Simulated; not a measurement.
# Sb_O (0) in a 96-atom cell of TiO2 (Pbcn), part 2 of 2

Aim: the structure, spin and electronic states of Sb_O in TiO2 (Pbcn) with charge 0. The model is a cell of 96 host atoms with 1 O taken out and 1 Sb put in.

Plane-wave PAW DFT, r2SCAN; relaxation and single points of a defect supercell.

So far: Starting point; Relaxing the atoms, r2SCAN.

### 2. Relaxing the atoms, r2SCAN (continued)

Level of this step: plane-wave PAW DFT, r2SCAN; relaxation of all atoms of a defect supercell; PAW set soft_1.

Step by step (22 of 24):

```
step  energy less that of the first step (eV)  largest force component (eV/Å)
   1                                   0.0000                         19.4053
   2                                  -8.8024                          9.0285
   3                                 -13.6412                          3.3543
   4                                 -16.1877                          1.4937
   5                                 -16.8310                          0.5230
   6                                 -16.9472                          0.8348
   8                                 -17.0407                          0.2109
   9                                 -17.0756                          0.4057
  10                                 -17.1078                          0.2767
  11                                 -17.1448                          0.1982
  12                                 -17.1559                          0.4752
  13                                 -17.1852                          0.1217
  14                                 -17.1775                          0.5983
  15                                 -17.2050                          0.0579
  16                                 -17.1980                          0.4584
  17                                 -17.2075                          0.0703
  19                                 -17.2109                          0.0483
  20                                 -17.2116                          0.0355
  21                                 -17.2096                          0.0909
  22                                 -17.2121                          0.0247
  23                                 -17.2123                          0.0209
  24                                 -17.2125                          0.0200
```

Relaxation steps 14, 16, 18, 21 were tried and not accepted.

The atoms that moved most (Å, from the sites as typed, ahead of the random displacement, the mean shift of all atoms taken out):

```
atom      dx      dy      dz  length
Ti39  -0.431   0.527   0.167   0.701
Sb47  -0.456  -0.289   0.027   0.541
Ti62   0.334  -0.323  -0.275   0.540
 O44  -0.178   0.308   0.261   0.441
Ti76   0.201   0.087  -0.247   0.330
  O6   0.297   0.092   0.063   0.317
 Ti1   0.079  -0.175  -0.134   0.234
 O54   0.150   0.031  -0.162   0.222
```

The largest force component ends at 0.0200 eV/Å, within the tolerance of 0.02 eV/Å. The energy fell by 17.21 eV, counted from the randomly displaced start.

Neighbours of Sb47 at the end:

```
atom  distance (Å)
  O6         2.086
Ti39         2.492
Ti62         2.523
 O17         2.629
Ti76         2.636
 O19         2.737
 O46         2.741
 O36         2.807
  O7         2.817
```

Among the atoms that came to bonding distance: O6–Sb47 2.09 Å (from 2.90).

### 3. Single point on the relaxed structure

The relaxed structure is kept and the sampling changed to a 2×2×2 shifted mesh. This run also reports how far each state near the gap is spread, and the spin density at the nuclei.

The sampling is now a 2×2×2 shifted mesh.

File q0_M1.point/input.yaml:

```yaml
crystal:
  checkpoint: "../q0_M1.relax.run"
  host: checkpoint
basis:
  ecutwfc: 500
  xc_grid: 2
hamiltonian:
  xc: r2scan
  pseudopotentials: { kind: paw, paw: { folder: soft_1 } }
kpoints:
  mp_grid: { grid: [2, 2, 2], shift: [0.5, 0.5, 0.5] }
magnetization:
  spin_polarized: true
  initial_magnetization: 1
  spin_locking: { lock_magnetization: hard }
scf:
  occupations: { method: fermi_dirac, width: 0.01 }
  max_iter: 60
output:
  forces: true
  eigenvalues: true
  charged_corrections:
    epsilon: [8.12, 6.56, 7.66]
    static_epsilon: [96.87, 32.6, 88.33]
    defect_position: [0.385565, 0.559081, 0.540417]
  eigenstates: { localisation: true }
  populations: true
  efg: {}
checkpoint:
  read: "../q0_M1.relax.run"
  write: "../q0_M1.point.run"
  compress: false
  write_wavefunctions: false
  write_every: 100000
```

Started as:

```sh
$ dft run input.yaml --threads 8 --pin off --max-ram 15073MiB --backend cpu --events-out ev --progress --plain --runs-dir out
```

Numbers of over 12 decimals in the logs are rounded to 6 here.

Output:

```text
[...]
crystal.checkpoint: the structure is that of <dir>, a `relax` run, at its step 24: its result, under r2scan at a charge of 0 e; 96 atoms read, 0 with a starting moment; crystal.structure_sha256 for this input is
Sb: output.efg is read without spin–orbit coupling, which moves field gradients at and beside such atoms by some per cent and up to a factor of two; PAW files take it under magnetization.noncollinear and magnetization.spin_orbit
[...]
Crystal: 96 atoms, lattice volume = 981.528 Å³
Basis set: ecut = 500 eV, 24899 PW (Γ), exchange–correlation on 144×162×144 points (8 copies of the dense FFT grid, shifted against one another)
Bands: 485, of which v1, the nominal top of the filled ones, is band 389 counted from 1 (388 counted from 0)
Symmetry: 1 space group operations
[...]
k-points: 4 of 8 (time reversal used)
[...]
Stability of the state it starts from, as read at its close in the collinear treatment: not read, because the mixer in use, unlike msr1, does not test its closes by its own steps (another_mixer); its run was given moments
Starting moments: Σ|m| = 1 μB on 96 of 96 sites; this step starts from the density that it was given
[...]
SCF iter  10: F=-122604.905242 eV  HF=-122604.905242 eV  |F-HF|=6.17e-9  |Δ(HF+E_count)|=   4.21e-8  Δρ=8.30e-7 (↑8.30e-7 ↓7.91e-7)  dr2=1.50e-8  dr2_τ=3.71e-10  dr2_m=2.50e-10  M=1.000 μB ∫|m|=1.259 μB  ethr=9.92e-12  ⟨swp⟩=3.2  Hψ=9667  notcnv=0
SCF 1 converged in 10 iterations: F = -122604.905242 eV  dr2 = 1.50e-8
[...]
this state was not tested for a lower state beside it, because the mixer in use, unlike msr1, does not test its closes by its own steps (another_mixer; see scf.mixing.algorithm and scf.lower_state_search)
SCF converged after 10 iterations
Magnetization: 1.0000 μB (389.0000 up, 388.0000 down)
Absolute magnetization: 1.2568 μB (∫|ρ↑−ρ↓|, with the PAW one-centre terms)
[...]
Per-site moments (μB) at R_I (Å): [(0.00226202, 0.780634), (0.00148974, 0.769203), (0.00459356, 0.760339), [... 93 left out ...]
Free energy (F): -122604.905242 eV
[...]
Internal energy: -122604.905242 eV  (E = F + TS)
E sigma→0 (E₀):  -122604.905242 eV
Entropy (-TS):   -0.000000 eV (-0.000 meV/atom)
Fermi energy:    11.926078 (↑ 11.928052, ↓ 11.710170) eV
[...]
--- Forces (eV/Å), atoms counted from 1 ---
  atom   1  Ti    -0.00782022    -0.03538319    -0.00116504
  atom   2  Ti     0.00763679    -0.00074961    -0.00684616
  [... 3 atoms left out ...]
  atom   6  O     -0.00862088    -0.00205468    -0.01682630
  [... 12 atoms left out ...]
  atom  19  O      0.01731181     0.00152378     0.01444023
  [... 19 atoms left out ...]
  atom  39  Ti    -0.00099855     0.01422733    -0.02348661
  [... 1 atom left out ...]
  atom  41  O      0.00036534     0.00284567     0.00798913
  [... 5 atoms left out ...]
  atom  47  Sb    -0.00246590     0.03408835     0.01554053
  [... 6 atoms left out ...]
  atom  54  O      0.00283172    -0.00229131     0.00565338
  [... 7 atoms left out ...]
  atom  62  Ti     0.00590485    -0.01281860    -0.00444491
  [... 13 atoms left out ...]
  atom  76  Ti    -0.03761997    -0.00962053     0.00005600
  [... 7 atoms left out ...]
  atom  84  O      0.01428982    -0.00722211    -0.01572156
  [... 9 atoms left out ...]
  atom  94  O     -0.00609035    -0.00513764    -0.00070962
  [... 2 atoms left out ...]
  max |Σ_I F_I| component: 3.77e-3 eV/Å
--- PAW observables at the nuclei: V_zz in 10²¹ V/m², potentials from the cell's mean, atoms counted from 1 ---
  [... 10 lines on atoms farther from the defect left out ...]
  atom   6  O  V_zz =    +6.140083   η = 0.4051   by run symmetry: allowed
            electrostatic potential = -624.961940 V   contact ρ = 2156.230271 e/Å³   contact ρ_s (e/Å³): all electrons +0.007801, valence +0.006467
  [... 24 lines on atoms farther from the defect left out ...]
  atom  19  O  V_zz =    -1.905380   η = 0.8540   by run symmetry: allowed
[...]
atom  39  Ti V_zz =    -6.355475   η = 0.4254   by run symmetry: allowed
[...]
atom  41  O  V_zz =    -2.443161   η = 0.6535   by run symmetry: allowed
[...]
atom  47  Sb V_zz =   +76.049214   η = 0.5436   by run symmetry: allowed
[...]
atom  54  O  V_zz =    -2.970808   η = 0.7068   by run symmetry: allowed
[...]
atom  62  Ti V_zz =    -8.394745   η = 0.7237   by run symmetry: allowed
[...]
atom  76  Ti V_zz =    +5.708221   η = 0.6438   by run symmetry: allowed
[...]
atom  84  O  V_zz =    -2.520530   η = 0.4143   by run symmetry: allowed
[...]
atom  94  O  V_zz =    -2.324624   η = 0.7450   by run symmetry: allowed
[...]
--- Band table (eV; the first three rows and the last of 8) ---
[...]
[... further k-points left out ...]
--- Löwdin populations: 96 sites ---
  site symbol       q [e]    m [muB]
     0     Ti     10.5504     0.0033
     1     Ti     10.5122     0.0024
  [... 3 atoms left out ...]
     5      O      6.7972    -0.0004
  [... 12 atoms left out ...]
    18      O      6.6771    -0.0013
  [... 19 atoms left out ...]
    38     Ti     10.7765     0.2697
  [... 1 atom left out ...]
    40      O      6.7162    -0.0036
  [... 5 atoms left out ...]
    46     Sb     14.3380    -0.0059
  [... 6 atoms left out ...]
    53      O      6.6900     0.0000
  [... 7 atoms left out ...]
    61     Ti     10.7281    -0.0040
  [... 13 atoms left out ...]
    75     Ti     10.7163     0.0021
  [... 7 atoms left out ...]
    83      O      6.7097     0.0001
  [... 9 atoms left out ...]
    93      O      6.7336    -0.0006
  [... 2 atoms left out ...]
  spilling = 0.003271 (of n_electrons = 777.000000)
```

Elapsed: 5.8 min, on 8 threads of Arm Neoverse V2, shared host; peak memory 9.4 GiB.

Reading the cycles: dr2 is the Hartree energy of the density residual (eV), the measure of convergence; HF is the Harris–Foulkes estimate of the energy, which meets the free energy F at convergence.

Under r2SCAN at a 2×2×2 shifted mesh the largest force component on this structure is 0.06 eV/Å.

States next to the filling edge at the first k-point, on the run's own zero (eigenstates.tsv). The participation number counts the atoms that a state is spread over, of 96; bands count from 0.

```
spin  band  energy (eV)  occupation  participation  largest share on  share
down   382        8.683        1.00           49.0               O72   0.05
down   383        8.702        1.00           34.0               O96   0.07
down   384        8.724        1.00           41.2               O53   0.06
down   385        8.795        1.00           38.1               O66   0.06
down   386       10.773        1.00            8.3              Sb47   0.28
down   387       11.328        1.00            8.7              Sb47   0.25
down   388       12.099        0.00           30.3               Ti1   0.10
down   389       12.117        0.00           28.0              Ti52   0.08
down   390       12.130        0.00           28.5              Ti52   0.08
down   391       12.165        0.00           30.9              Ti52   0.11
down   392       12.188        0.00           34.9               Ti3   0.07
  up   383        8.704        1.00           34.5               O96   0.07
  up   384        8.725        1.00           41.3               O53   0.06
  up   385        8.797        1.00           38.2               O66   0.06
  up   386       10.743        1.00            8.6              Sb47   0.28
  up   387       11.324        1.00            9.1              Sb47   0.24
  up   388       11.756        1.00           10.1              Ti39   0.18
  up   389       12.093        0.00           27.2              Ti15   0.10
  up   390       12.107        0.00           29.1              Ti49   0.08
  up   391       12.113        0.00           29.1              Ti52   0.09
  up   392       12.149        0.00           32.7              Ti52   0.10
  up   393       12.174        0.00           37.4              Ti86   0.05
```

Under r2SCAN at the first k-point of a 2×2×2 shifted mesh, the highest filled state is spin up, spread over 10 of 96 atoms, and the lowest empty one, 0.34 eV above it, is spin up, spread over 27 of 96 atoms.

Löwdin populations of the atoms near the centre, and their excess over far atoms of the same element, which can also hold differences between inequivalent host sites (the log counts sites from 0):

```
atom  distance from the centre (Å)  electrons  excess
Sb47                          0.54     14.338       -
Ti76                          2.28     10.716   0.195
Ti62                          2.44     10.728   0.207
 O94                          2.51      6.734   0.026
Ti39                          2.55     10.777   0.255
  O6                          2.59      6.797   0.089
 O54                          2.74      6.690  -0.018
 O84                          2.79      6.710   0.002
```

The largest moments in the atoms' spheres: Ti38 0.17, Ti39 0.16, Ti37 0.15, Ti28 0.04, Ti74 0.03, Ti85 0.03 μB.

Isotropic hyperfine couplings from the contact spin densities (Fermi contact term with core polarisation, no dipolar part), the largest:

```
atom  isotope  distance from the centre (Å)  contact spin density (e/Å³)  A (MHz)
Ti38     47Ti                          5.49                       -0.261      9.8
Ti37     47Ti                          4.72                       -0.247      9.2
Ti39     47Ti                          2.55                       -0.173      6.5
 O44      17O                          4.37                      -0.0589      5.3
 O45      17O                          2.91                      -0.0312      2.8
Ti28     47Ti                          3.94                      -0.0655      2.5
 O46      17O                          3.10                      -0.0229      2.1
Ti74     47Ti                          5.70                      -0.0439      1.6
 O43      17O                          4.90                      -0.0169      1.5
 O89      17O                          5.12                      -0.0165      1.5
```

From the caveats of place-levels on the r2SCAN run of this state at a 2×2×2 shifted mesh, each cut to its opening words:

- charge 0 (1 μB): the far atoms show a dipole or second moment of the defect's charge, for which the correction takes or leaves out 0.225 eV: further moments aren't read, and [...]
- charge 0 (1 μB): its displacements don't fall off away from the defect: farther atoms stand 0.051 Å off the host's places
- charge 0 (1 μB): flagged: stability check not made

### 4. Outcome

| Quantity | Value |
| --- | --- |
| charge | 0 |
| total moment | 1.00 μB, locked in the input |
| energy gained in the first finished relaxation of this state as set up | 17.21 eV, from the randomly displaced start |
| largest displacement from the ideal sites | 0.70 Å |
| neighbours of Sb47 | O 2.09, Ti 2.49, Ti 2.52, O 2.63, Ti 2.64, O 2.74, O 2.74 Å |
| move of Sb47 off its site | 0.54 Å |
| highest filled state at the first k-point | spin up, spread over 10 of 96 atoms |
| lowest empty state at the first k-point | 0.34 eV above it, spin up, spread over 27 of 96 atoms |
| largest moment in an atom's sphere | 0.17 μB on Ti38; 2 others come within a tenth of that |
| largest contact hyperfine coupling | 9.8 MHz (47Ti, Ti38) |

In words: At charge 0 the cell relaxes by 17.21 eV from its start (a figure that depends in part on that start) in its first finished relaxation; after the last one (r2SCAN) atoms stand up to 0.70 Å from the ideal sites; at the first k-point the highest filled state is spread over 10 of 96 atoms and the lowest empty one lies 0.34 eV above it. place-levels (r2SCAN) holds charge 0 at 1 μB, and puts (0/−1) at 3.05 eV above the valence top, with a gap of 3.05 eV. The energy fell by 17.213 eV from the randomly displaced start; against the sites as typed, Ti39 ends farthest off, by 0.70 Å, once the mean shift is taken out. What this leaves open: r2SCAN makes the gap too small and tends to spread out bound carriers; spin–orbit coupling, which can matter with heavy atoms, is left out.

[Logs are printed without paths, hosts, clocks, repeated set-up lines and the standing remarks that a program may print on its own settings, such as how far it seeks lower states.]

[Hosts, paths, dates, database ids (printed as entryN), source tags and the programs' standing remarks are cut or masked in the printed files.]

[A defect's name tells the site on which it was built; relaxed atoms can leave that site.]

[For some hosts the program warned that the k-mesh of the response run may be too coarse for force constants and the static dielectric constant; such warnings are not shown here.]
